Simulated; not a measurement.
An input for the program (BiOBr (P4/nmm)):

```yaml
crystal:
  lattice:
    - [3.916, 0.0, 0.0]
    - [0.0, 3.916, 0.0]
    - [0.0, 0.0, 8.077]
  atoms:
    - { symbol: Bi, position: [0.0, 0.5, 0.154] }
    - { symbol: Bi, position: [0.5, 0.0, 0.846] }
    - { symbol: Br, position: [0.0, 0.5, 0.653] }
    - { symbol: Br, position: [0.5, 0.0, 0.347] }
    - { symbol: O, position: [0.0, 0.0, 0.0] }
    - { symbol: O, position: [0.5, 0.5, 0.0] }
  host: atoms
kpoints:
  mp_grid: { grid: [4, 4, 2] }
  band_path:
    path:
      - [0.0, 0.0, 0.0]
      - [0.0, 0.5, 0.0]
      - [0.5, 0.5, 0.0]
      - [0.0, 0.0, 0.5]
      - [0.0, 0.5, 0.5]
      - [0.5, 0.5, 0.5]
      - [0.0, 0.4, 0.5]
    npoints: 1
hamiltonian:
  xc:
    exchange: pbe
    correlation: pbe
    exx: { coeff: inverse_dielectric }
scf:
  occupations: { method: fixed }
  n_extra_bands: 6
output:
  forces: true
  stress: true
  eigenvalues: true
```

The database entry behind the starting cell differs from later determinations by our own check (0.1 to 0.3 % short, probably kX units), so it need not match the best structure at ambient conditions.

```sh
dft run input.yaml --threads 3 --pin off --max-ram 64512MiB --backend cuda --events-out ev --progress --plain --runs-dir out --devices 1 --max-vram 24GiB  # rebuilt from the run's record
```

Q: Estimate wall time and host memory on 1 × NVIDIA H100 80GB HBM3 (shared by 3 runs) with 3 threads of AMD EPYC 7R13 (Zen 3), shared host.

It took 29 s; on shared hardware allow 14 s to 57 s. Peak host memory was 2.1 GiB. The sizes that set the cost: 2419 plane waves a state, 12 irreducible k points and 16 SCF cycles.

Exact exchange couples every pair of k points and filled bands, so it costs far more than a semilocal run.

[Paths, hosts, dates, memory and timing lines, banners, echoed tables and standing remarks are left out of the program output.]

[Logs are printed without paths, hosts, clocks, repeated set-up lines and the standing remarks that a program may print on its own settings, such as how far it seeks lower states.]

[Runs of the session that timed out or met a known fault of the program may be left out.]

[Cells called generated may have been cut or substituted from an entry of the Crystallography Open Database or the Materials Project.]

[Hosts, paths, dates, database ids (printed as entryN), source tags and the programs' standing remarks are cut or masked in the printed files.]
